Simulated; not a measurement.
# The substitutional impurity Te_Cl in ZnCl2 (I-42d) at charge 0, part 2 of 2

How does the lattice of ZnCl2 (I-42d) respond to Te_Cl at charge 0, and which states lie at the filling edge? The model is a cell of 72 host atoms with 1 Cl taken out and 1 Te put in.

Plane-wave PAW DFT, PBEsol; relaxation and single points of a defect supercell.

So far: Set-up; Geometry, PBEsol.

## 3. Levels and charges at this geometry

Level of this step: plane-wave PAW DFT, PBEsol; single point of a neutral defect supercell on the structure relaxed with PBEsol.

This run also reports how far each state near the gap is spread, and the spin density at the nuclei.

Input file q0_M1.point/input.yaml:

```yaml
crystal:
  checkpoint: "../q0_M1.relax.run"
  host: checkpoint
basis:
  ecutwfc: 420
  xc_grid: 2
hamiltonian:
  xc: pbesol
kpoints:
  mp_grid: { grid: [1, 1, 1], shift: [0.25, 0.25, 0.25] }
magnetization:
  spin_polarized: true
  initial_magnetization: 1
  spin_locking: { lock_magnetization: hard }
scf:
  occupations: { method: fixed }
  max_iter: 100
output:
  forces: true
  eigenvalues: true
  charged_corrections:
    epsilon: [2.95, 2.95, 3.06]
    static_epsilon: [4.67, 4.67, 6.19]
    defect_position: [0.1875, 0.446186, 0.339124]
  eigenstates: { localisation: true }
  populations: true
  efg: {}
  band_densities: [{ bands: [v1, v1] }, { bands: [c1, c1] }]
  write_density: true
  write_potential: true
  volumetric_format: npy
checkpoint:
  read: "../q0_M1.relax.run"
  write: "../q0_M1.point.run"
  compress: false
  write_wavefunctions: false
  write_every: 100000
```

Run with:

```sh
$ dft run input.yaml --threads 4 --pin off --max-ram 6594MiB --backend cpu --events-out ev --progress --plain --runs-dir out
```

Numbers of over 12 decimals in the logs are rounded to 6 here.

Output:

```text
[...]
crystal.checkpoint: the structure is that of <dir>, a `relax` run, at its step 7: its result, under pbesol at a charge of 0 e; 72 atoms read, 0 with a starting moment; crystal.structure_sha256 for this input is
Te: output.efg is read without spin–orbit coupling, which moves field gradients at and beside such atoms by some per cent and up to a factor of two; PAW files take it under magnetization.noncollinear and magnetization.spin_orbit
[...]
Crystal: 72 atoms, lattice volume = 1867.271 Å³
Basis set: ecut = 420 eV, 36509 PW (Γ), exchange–correlation on 180×180×256 points (8 copies of the dense FFT grid, shifted against one another)
Bands: 389, of which v1, the nominal top of the filled ones, is band 317 counted from 1 (316 counted from 0)
Symmetry: 1 space group operations
[...]
k-points: 1
[...]
Stability of the state it starts from, as read at its close in the collinear treatment: not read negative (Ritz values of 1 − χ₀K, real part plus size of imaginary part, from 0.97 to 1.2, by its mixing steps under no symmetry); [...]
Starting moments: Σ|m| = 1 μB on 72 of 72 sites; this step starts from the density that it was given
[...]
SCF iter   1: F=—  HF=-135579.408089 eV  |F-HF|=—  |Δ(HF+E_count)|=         —  Δρ=5.44e-7 (↑5.44e-7 ↓4.97e-7)  dr2=3.82e-8  dr2_m=5.26e-10  M=1.000 μB ∫|m|=1.080 μB  β_m=0.30  ethr=1.91e-11  ⟨swp⟩=4.0  Hψ=1912  notcnv=0
[...]
SCF iter   2: F=-135579.408089 eV  HF=-135579.408089 eV  |F-HF|=8.79e-9  |Δ(HF+E_count)|=   5.01e-9  Δρ=3.93e-7 (↑3.93e-7 ↓3.71e-7)  dr2=2.42e-8  dr2_m=3.03e-10  M=1.000 μB ∫|m|=1.080 μB  ethr=6.04e-12  ⟨swp⟩=7.0  Hψ=4145  notcnv=0
SCF 1 converged in 2 iterations: F = -135579.408089 eV  dr2 = 2.42e-8
[...]
SCF converged after 2 iterations
[...]
Magnetization: 1.0000 μB (317.0000 up, 316.0000 down)
Absolute magnetization: 1.0846 μB (∫|ρ↑−ρ↓|, with the PAW one-centre terms)
[...]
Per-site moments (μB) at R_I (Å): [(0.000123866, 0.933076), (9.932540154909267e-5, 0.932981), (0.010028, 0.935872), [... 69 left out ...]
Free energy (F): -135579.408089 eV
[...]
Internal energy: -135579.408089 eV  (E = F + TS)
E sigma→0 (E₀):  -135579.408089 eV
Fermi energy:    2.092984 (↑ 2.049658, ↓ 2.092984) eV
[...]
--- Forces (eV/Å), atoms counted from 1 ---
  atom   1  Zn    -0.00208626    -0.00158500     0.00493276
  atom   2  Zn    -0.00111512    -0.00308930     0.00221616
  [... 8 atoms left out ...]
  atom  11  Te    -0.01263549     0.00744405    -0.00695230
  atom  12  Cl     0.00040185    -0.00493776     0.00136923
  [... 8 atoms left out ...]
  atom  21  Cl     0.00128431    -0.00319267    -0.00352839
  [... 3 atoms left out ...]
  atom  25  Zn     0.00664224     0.00217577     0.00249593
  atom  26  Zn     0.01066903    -0.00599522    -0.00473572
  atom  27  Cl    -0.00130912    -0.00132443     0.00128401
  atom  28  Cl    -0.00387144    -0.00334234     0.00070327
  [... 1 atom left out ...]
  atom  30  Cl    -0.00337524     0.00034682    -0.00211702
  [... 11 atoms left out ...]
  atom  42  Cl     0.00152919     0.00168076     0.00175421
  [... 15 atoms left out ...]
  atom  58  Cl    -0.00118238     0.00088262    -0.00207836
  [... 14 atoms left out ...]
  max |Σ_I F_I| component: 6.25e-5 eV/Å
--- PAW observables at the nuclei: V_zz in 10²¹ V/m², potentials from the cell's mean, atoms counted from 1 ---
  [... 20 lines on atoms farther from the defect left out ...]
  atom  11  Te V_zz =   +61.881372   η = 0.2253   by run symmetry: allowed
            electrostatic potential = -8641.365066 V   contact ρ = 1466671.399071 e/Å³   contact ρ_s (e/Å³): all electrons -1.357512, valence -1.642150
  atom  12  Cl V_zz =   -12.741896   η = 0.7972   by run symmetry: allowed
[...]
atom  21  Cl V_zz =   -12.699809   η = 0.7880   by run symmetry: allowed
[...]
atom  25  Zn V_zz =    -2.759182   η = 0.3947   by run symmetry: allowed
[...]
atom  26  Zn V_zz =    -2.776858   η = 0.4420   by run symmetry: allowed
[...]
atom  27  Cl V_zz =   -12.657132   η = 0.9398   by run symmetry: allowed
[...]
atom  28  Cl V_zz =   -12.897178   η = 0.8274   by run symmetry: allowed
[...]
atom  30  Cl V_zz =   -12.646391   η = 0.9804   by run symmetry: allowed
[...]
atom  42  Cl V_zz =   -12.598978   η = 0.8389   by run symmetry: allowed
[...]
atom  58  Cl V_zz =   -12.851328   η = 0.8165   by run symmetry: allowed
[...]
--- Band table (eV) ---
[...]
--- Löwdin populations: 72 sites ---
  site symbol       q [e]    m [muB]
     0     Zn     10.6393    -0.0000
     1     Zn     10.6392    -0.0001
  [... 8 atoms left out ...]
    10     Te     16.3498     0.9083
    11     Cl      7.5747     0.0155
  [... 8 atoms left out ...]
    20     Cl      7.5743     0.0165
  [... 3 atoms left out ...]
    24     Zn     10.7236    -0.0029
    25     Zn     10.7229    -0.0027
    26     Cl      7.5840     0.0043
    27     Cl      7.5769     0.0057
  [... 1 atom left out ...]
    29     Cl      7.5851     0.0040
  [... 11 atoms left out ...]
    41     Cl      7.5830    -0.0008
  [... 15 atoms left out ...]
    57     Cl      7.5772     0.0057
  [... 14 atoms left out ...]
  spilling = 0.007964 (of n_electrons = 633.000000)
--- Band densities, each state counted as filled ---
  window                                       electrons  max residual (eV)  cut levels
  bands: [v1, v1]                    1.000000 + 1.000000             4.4e-5           0
  bands: [c1, c1]                    1.000000 + 1.000000             1.1e-4           0
```

It took 1.8 min on 4 threads of Arm Neoverse V2, shared host; peak memory 4.3 GiB.

States next to the filling edge at the first k-point, on the run's own zero (eigenstates.tsv). The participation number counts the atoms that a state is spread over, of 72; bands count from 0.

| spin | band | energy (eV) | occupation | participation | largest share on | share |
| --- | --- | --- | --- | --- | --- | --- |
| down | 310 | 1.013 | 1.00 | 38.2 | Cl42 | 0.08 |
| down | 311 | 1.051 | 1.00 | 45.0 | Cl63 | 0.04 |
| down | 312 | 1.063 | 1.00 | 35.5 | Cl47 | 0.08 |
| down | 313 | 1.125 | 1.00 | 48.9 | Cl27 | 0.05 |
| down | 314 | 1.889 | 1.00 | 5.1 | Te11 | 0.39 |
| down | 315 | 2.093 | 1.00 | 3.7 | Te11 | 0.50 |
| down | 316 | 3.067 | 0.00 | 1.8 | Te11 | 0.73 |
| down | 317 | 5.779 | 0.00 | 68.1 | Zn2 | 0.02 |
| down | 318 | 6.104 | 0.00 | 63.6 | Zn44 | 0.03 |
| down | 319 | 6.270 | 0.00 | 53.3 | Zn2 | 0.04 |
| down | 320 | 6.322 | 0.00 | 51.3 | Zn20 | 0.05 |
| up | 311 | 1.050 | 1.00 | 45.3 | Cl35 | 0.04 |
| up | 312 | 1.061 | 1.00 | 35.4 | Cl47 | 0.08 |
| up | 313 | 1.121 | 1.00 | 48.5 | Cl27 | 0.05 |
| up | 314 | 1.740 | 1.00 | 5.5 | Te11 | 0.37 |
| up | 315 | 1.919 | 1.00 | 3.9 | Te11 | 0.48 |
| up | 316 | 2.050 | 1.00 | 2.1 | Te11 | 0.68 |
| up | 317 | 5.771 | 0.00 | 68.4 | Zn2 | 0.02 |
| up | 318 | 6.099 | 0.00 | 64.3 | Zn44 | 0.03 |
| up | 319 | 6.266 | 0.00 | 53.4 | Zn2 | 0.04 |
| up | 320 | 6.314 | 0.00 | 51.7 | Zn20 | 0.05 |
| up | 321 | 6.617 | 0.00 | 61.7 | Zn38 | 0.03 |

Under PBEsol at one point at (¼, ¼, ¼), the highest filled state is spin down, spread over 4 of 72 atoms, and the lowest empty one, 0.97 eV above it, is spin down, spread over 2 of 72 atoms.

Löwdin populations of the atoms near the centre, and their excess over far atoms of the same element, which can also hold differences between inequivalent host sites (the log counts sites from 0):

| atom | distance from the centre (Å) | electrons | excess |
| --- | --- | --- | --- |
| Te11 | 0.48 | 16.350 | - |
| Zn26 | 2.25 | 10.723 | 0.084 |
| Zn25 | 2.28 | 10.724 | 0.085 |
| Cl27 | 3.61 | 7.584 | 0.008 |
| Cl30 | 3.67 | 7.585 | 0.009 |
| Cl12 | 3.77 | 7.575 | -0.001 |
| Cl21 | 3.77 | 7.574 | -0.002 |
| Cl58 | 3.82 | 7.577 | 0.001 |

The largest moments in the atoms' spheres: Te11 0.34, Cl21 0.02, Cl12 0.01, Cl6 0.01, Cl3 0.01, Cl58 0.01 μB.

Isotropic hyperfine couplings from the contact spin densities (Fermi contact term with core polarisation, no dipolar part), the largest:

| atom | isotope | distance from the centre (Å) | contact spin density (e/Å³) | A (MHz) |
| --- | --- | --- | --- | --- |
| Te11 | 125Te | 0.48 | -1.36 | 286.1 |
| Zn25 | 67Zn | 2.28 | -0.664 | -27.6 |
| Zn26 | 67Zn | 2.25 | -0.660 | -27.4 |
| Cl21 | 35Cl | 3.77 | 0.229 | 14.9 |
| Cl12 | 35Cl | 3.77 | 0.216 | 14.0 |
| Cl6 | 35Cl | 3.92 | 0.0686 | 4.5 |
| Cl3 | 35Cl | 3.93 | 0.0616 | 4.0 |
| Zn20 | 67Zn | 5.77 | 0.0625 | 2.6 |
| Cl4 | 35Cl | 4.14 | 0.0396 | 2.6 |
| Cl52 | 35Cl | 4.12 | 0.0392 | 2.5 |

Spin density in the ab plane at fractional z = 0.341, through the centre, with atoms of Cl and Zn and Te within 0.45 Å of it.

Ten even steps from '0' (0.00 e/Å³) to '9' (0.15 e/Å³), each cell a mean:
```
000000000000000000000000000000000000
000000000000000000000000000000000000
000000000000000000000000000000000000
000000000000000000000000000000000000
000000000000000000000000000000000000
000000000000000000000000000000000000
000000000000000000000000000000000000
000000000000000000000000000000000000
000000000000000000000000000000000000
000000000000000000000000000000000000
000001222100000000000000000000000000
100002355310000000000000000000000001
100000123321000000000000000000000000
000012211000000000000000000000000000
000136975310000000000000000000000000
000014799631000000000000000000000000
000001233210000000000000000000000000
000000000000000000000000000000000000
000000000000000000000000000000000000
000000000000000000000000000000000000
000000000000000000000000000000000000
000000000000000000000000000000000000
000000000000000000000000000000000000
000000000000000000000000000000000000
```
Columns run along a (12.7 Å), rows up along b (12.7 Å). Atoms in or near the plane, at fractional coordinates: Cl at (0.44, 0.18), Zn at (0.00, 0.00), Te at (0.19, 0.41), Cl at (0.44, 0.68), Zn at (0.00, 0.49), Cl at (0.19, 0.95), Cl at (0.93, 0.17), Zn at (0.50, 0.00), Cl at (0.69, 0.45), Cl at (0.93, 0.67), Zn at (0.51, 0.51), Cl at (0.69, 0.95).

Electrostatic potential energy in the ab plane at fractional z = 0.341, through the centre, with atoms of Cl and Zn and Te within 0.45 Å of it. With pseudopotentials it is smooth inside the atoms' cores, unlike the true potential.

Ten even steps from '0' (-44 eV) to '9' (9 eV), each cell a mean:
```
124761002799999863124761002799999863
668873001699999998778872001699999987
999998656899999999999998546899999999
999999999999999999999999999999999999
999999999999999999999999999999999999
999999999999998778999999999999998889
899999999999984102799999999999984115
699999999999984000489999999999983001
799999999999998533689999999999997323
899999999999999887789999999999999888
458999999999999863347899999999999864
015888777899999851013787568999999741
124775676689999974224772002799999863
667875899768999998777883000589999987
999987678568999999999998645899999999
999999876789999999999999999999999999
999999999999999999999999999999999999
999999999999998778999999999999998789
899999999999984102799999999999984113
599999999999984000489999999999983000
799999999999998533689999999999997423
889999999999999887889999999999999887
357999999999999853357999999999999853
014886568999999741014886568999999731
```
Columns run along a (12.7 Å; values clipped at the 3rd and 97th percentile), rows up along b (12.7 Å). Atoms in or near the plane, at fractional coordinates: Cl at (0.44, 0.18), Zn at (0.00, 0.00), Te at (0.19, 0.41), Cl at (0.44, 0.68), Zn at (0.00, 0.49), Cl at (0.19, 0.95), Cl at (0.93, 0.17), Zn at (0.50, 0.00), Cl at (0.69, 0.45), Cl at (0.93, 0.67), Zn at (0.51, 0.51), Cl at (0.69, 0.95).

Valence density in the ab plane at fractional z = 0.341, through the centre, with atoms of Cl and Zn and Te within 0.45 Å of it. It is the smooth field of the valence electrons, not physical close to the nuclei.

Ten steps, logarithmic in the rise over the least value, from '0' (0 e/Å³) to '9' (29 e/Å³), each cell a mean:
```
763234333200000025763234333200000025
211123334210000001111123334210000001
000012333100000000000012333200000000
000000000000000000000000011000000000
000000000000000000000000000000000000
000000000000011221100000000000011211
200000000000013433210000000000023433
310000000000013324310000000000023334
210000000000002333310000000000012333
110000000000000122210000000000000122
421000000000000024542000100000000123
973111111100000137984122332100000137
763122454210000014763224333210000025
221113577421000001111123334310000001
000012355421000000000002333210000000
000000112110000000000000011000000000
000000000000000000000000000000000000
000000000000011221100000000000011221
210000000000013433210000000000023433
310000000000013323320000000000023334
210000000000002333310000000000012333
110000000000000122210000000000000122
531001100000000124531001100000000124
973123332100000137973122332000000148
```
Columns run along a (12.7 Å), rows up along b (12.7 Å). Atoms in or near the plane, at fractional coordinates: Cl at (0.44, 0.18), Zn at (0.00, 0.00), Te at (0.19, 0.41), Cl at (0.44, 0.68), Zn at (0.00, 0.49), Cl at (0.19, 0.95), Cl at (0.93, 0.17), Zn at (0.50, 0.00), Cl at (0.69, 0.45), Cl at (0.93, 0.67), Zn at (0.51, 0.51), Cl at (0.69, 0.95).

## 4. One more run at this charge

The first relaxation is repeated from another random start, with a change in its input.

Input file q0_M1.try0/input.yaml:

```yaml
crystal:
  lattice:
    - [-5.59994507, 5.59994507, 9.92403999]
    - [5.59994507, -5.59994507, 9.92403999]
    - [8.3999176, 8.3999176, -14.88605998]
  atoms:
    - { symbol: Zn, position: [0.375, 0.125, 0.16666667] }
    - { symbol: Zn, position: [0.0, 0.0, 0.0] }
    - { symbol: Cl, position: [0.05164245, 0.0625, 0.1594283] }
[... 2 atom lines left out ...]
    - { symbol: Cl, position: [0.32335755, 0.3125, 0.17390503] }
[... 4 atom lines left out ...]
    - { symbol: Te, position: [0.1875, 0.44835755, 0.3405717] }
    - { symbol: Cl, position: [0.32335755, 0.3125, 0.50723837] }
[... 12 atom lines left out ...]
    - { symbol: Zn, position: [0.375, 0.625, 0.5] }
    - { symbol: Zn, position: [0.0, 0.5, 0.33333333] }
    - { symbol: Cl, position: [0.05164245, 0.5625, 0.49276163] }
    - { symbol: Cl, position: [0.4375, 0.67664245, 0.6594283] }
[... 1 atom line left out ...]
    - { symbol: Cl, position: [0.32335755, 0.8125, 0.50723837] }
[... 11 atom lines left out ...]
    - { symbol: Cl, position: [0.82335755, 0.3125, 0.17390503] }
[... 15 atom lines left out ...]
    - { symbol: Cl, position: [0.9375, 0.67664245, 0.32609497] }
[... 4 atom lines left out ...]
    - { symbol: Cl, position: [0.55164245, 0.5625, 0.49276163] }
[... 8 atom lines left out ...]
    - { symbol: Cl, position: [0.82335755, 0.8125, 0.8405717] }
  host:
    repeats: [2, 2, 3]
    atoms:
      - { symbol: Zn, position: [0.75, 0.25, 0.5] }
      - { symbol: Zn, position: [0.0, 0.0, 0.0] }
      - { symbol: Cl, position: [0.1032849, 0.125, 0.4782849] }
      - { symbol: Cl, position: [0.875, 0.3532849, 0.9782849] }
      - { symbol: Cl, position: [0.375, 0.8967151, 0.0217151] }
      - { symbol: Cl, position: [0.6467151, 0.625, 0.5217151] }
basis:
  ecutwfc: 420
  xc_grid: 2
hamiltonian:
  xc: pbesol
kpoints:
  mp_grid: { grid: [1, 1, 1], shift: [0.25, 0.25, 0.25] }
magnetization:
  spin_polarized: true
  initial_magnetization: 1
  spin_locking: { lock_magnetization: hard }
scf:
  occupations: { method: cold, width: 0.2 }
  max_iter: 100
output:
  forces: true
  charged_corrections:
    epsilon: [2.95, 2.95, 3.06]
    static_epsilon: [4.67, 4.67, 6.19]
    defect_position: [0.1875, 0.446186, 0.339124]
relax:
  f_tol: 0.03
  max_steps: 40
  random_displacement: { amplitude: 0.05, seed: 3709 }
```

Output:

```text
[...]
Crystal: 72 atoms, lattice volume = 1867.271 Å³
Basis set: ecut = 420 eV, 36509 PW (Γ), exchange–correlation on 180×180×256 points (8 copies of the dense FFT grid, shifted against one another)
Bands: 389, of which v1, the nominal top of the filled ones, is band 317 counted from 1 (316 counted from 0)
Symmetry: 1 space group operations
k-points: 1
[...]
Starting moments: Σ|m| = 1 μB on 72 of 72 sites
[...]
SCF iter   1: F=—  HF=-135611.235285 eV  |F-HF|=—  |Δ(HF+E_count)|=         —  Δρ=3.51e-2 (↑3.37e-2 ↓3.51e-2)  dr2=9.85e1  dr2_m=7.01e-2  M=1.000 μB ∫|m|=1.439 μB  β_m=0.30  ethr=3.10e-3  ⟨swp⟩=10.0  Hψ=3968  notcnv=0
[...]
spin=Collinear: Kerker preconditioning applied to the charge; magnetization (m = ρ↑ − ρ↓) channel mixes plain (no charge-response kernel on spin).
SCF iter   2: F=—  HF=-135592.338624 eV  |F-HF|=—  |Δ(HF+E_count)|=    1.89e1  S|Δr|=    0.00e0  Δρ=1.91e-2 (↑1.83e-2 ↓1.91e-2)  dr2=4.71e1  dr2_m=1.65e-2  M=1.000 μB ∫|m|=1.380 μB  β_m=0.45  ethr=3.10e-3  ⟨swp⟩=3.0  Hψ=1436  notcnv=0  defer=136
[...]
SCF iter  21: F=-135578.064758 eV  HF=-135578.064784 eV  |F-HF|=2.55e-5  |Δ(HF+E_count)|=   3.51e-5  S|Δr|=   4.43e-9  Δρ=1.83e-5 (↑1.73e-5 ↓1.83e-5)  dr2=2.05e-5  dr2_m=2.49e-8  M=1.000 μB ∫|m|=1.075 μB  ethr=2.29e-11  ⟨swp⟩=1.0  Hψ=3223  notcnv=0
SCF 1 converged in 21 iterations: F = -135578.064758 eV  dr2 = 2.05e-5
[...]
[... 13 atoms left out ...]
  atom  25  Zn     0.00149720     0.00826717     0.01151743
  atom  26  Zn     0.01319755    -0.00104883    -0.01341464
  atom  27  Cl    -0.00313718     0.00127956     0.00444095
  atom  28  Cl    -0.00352493     0.00061949    -0.00261808
  [... 1 atom left out ...]
  atom  30  Cl     0.00027255     0.00187744    -0.00054771
  [... 11 atoms left out ...]
  atom  42  Cl     0.00792829     0.00841109     0.01004830
  [... 15 atoms left out ...]
  atom  58  Cl    -0.00805285     0.00068862     0.00005012
  [... 4 atoms left out ...]
  atom  63  Cl     0.01198984    -0.01922740    -0.01355987
  [... 9 atoms left out ...]
  max |Σ_I F_I| component: 3.52e-5 eV/Å
--- Band table (eV) ---
[...]
--- Relaxed structure (7 steps of the walk, 7 accepted, 0 SCFs on fresh bases) ---
  F+E_penalty+E_count = -135579.40764580 eV   max|allowed force component| = 1.923e-2 eV/Å
  beside F it holds: electron-count term
  atoms:
    - { symbol: Zn, position: [0.377597, 0.129858, 0.168942] }
    - { symbol: Zn, position: [-0.002193, 0.000581, 0.000992] }
    [... 3 atoms left out ...]
    - { symbol: Cl, position: [0.336038, 0.319491, 0.177997] }
    [... 4 atoms left out ...]
    - { symbol: Te, position: [0.188755, 0.406146, 0.312302] }
    [... 13 atoms left out ...]
    - { symbol: Zn, position: [0.380541, 0.621155, 0.497588] }
    - { symbol: Zn, position: [-0.004650, 0.490011, 0.325585] }
    - { symbol: Cl, position: [0.054052, 0.561918, 0.491442] }
    - { symbol: Cl, position: [0.447365, 0.682009, 0.662380] }
    [... 1 atom left out ...]
    - { symbol: Cl, position: [0.326727, 0.813056, 0.508284] }
    [... 11 atoms left out ...]
    - { symbol: Cl, position: [0.803228, 0.308937, 0.171187] }
    [... 15 atoms left out ...]
    - { symbol: Cl, position: [0.927572, 0.670848, 0.322626] }
    [... 4 atoms left out ...]
    - { symbol: Cl, position: [0.573569, 0.582373, 0.506174] }
    [... 9 atoms left out ...]
[key lines of the parts left out:]
SCF converged after 8 iterations
Magnetization: 1.0000 μB (317.0000 up, 316.0000 down)
Free energy (F): -135579.407646 eV
Fermi energy:    2.660235 (↑ 3.992647, ↓ 2.659943) eV
```

Wall time 16 min (4 threads); peak memory 4.5 GiB.

What was changed: wide smearing. The energy moves by 0.4 meV alone, so this change doesn't matter here.

From the caveats of place-levels on the PBEsol run of this state at one point at (¼, ¼, ¼), each cut to its opening words:

- charge 0 (1 μB): its displacements don't fall off away from the defect: farther atoms stand 0.031 Å off the host's places

## 5. Summary of results

| Property | Result |
| --- | --- |
| charge | 0 |
| total moment | 1.00 μB, locked in the input |
| energy gained in the first finished relaxation of this state as set up | 1.54 eV, from the randomly displaced start |
| largest displacement from the ideal sites | 0.48 Å |
| neighbours of Te11 | Zn 2.55, Zn 2.55, Cl 3.56, Cl 3.60, Cl 3.78, Cl 3.79, Cl 3.80, Cl 3.80 Å |
| move of Te11 off its site | 0.48 Å |
| highest filled state at the first k-point | spin down, spread over 4 of 72 atoms |
| lowest empty state at the first k-point | 0.97 eV above it, spin down, spread over 2 of 72 atoms |
| largest contact hyperfine coupling | 286 MHz (125Te, Te11) |

What this shows: At charge 0 the cell relaxes by 1.54 eV from its start (a figure that depends in part on that start) in its first finished relaxation; after the last one (PBEsol) atoms stand up to 0.48 Å from the ideal sites; at the first k-point the highest filled state is spread over 4 of 72 atoms and the lowest empty one lies 0.97 eV above it. place-levels (PBEsol) holds charge 0 at 1 μB, and puts (0/−1) at 2.52 eV above the valence top, with a gap of 4.07 eV. The energy fell by 1.544 eV from the randomly displaced start; against the sites as typed, Te11 ends farthest off, by 0.48 Å, once the mean shift is taken out. Limits: one k-point off the zone centre stands for the whole zone; PBEsol makes the gap too small and tends to spread out bound carriers; spin–orbit coupling, which can matter with heavy atoms, is left out.

[Logs are printed without paths, hosts, clocks, repeated set-up lines and the standing remarks that a program may print on its own settings, such as how far it seeks lower states.]

[Hosts, paths, dates, database ids (printed as entryN), source tags and the programs' standing remarks are cut or masked in the printed files.]

[A defect's name tells the site on which it was built; relaxed atoms can leave that site.]

[For some hosts the program warned that the k-mesh of the response run may be too coarse for force constants and the static dielectric constant; such warnings are not shown here.]
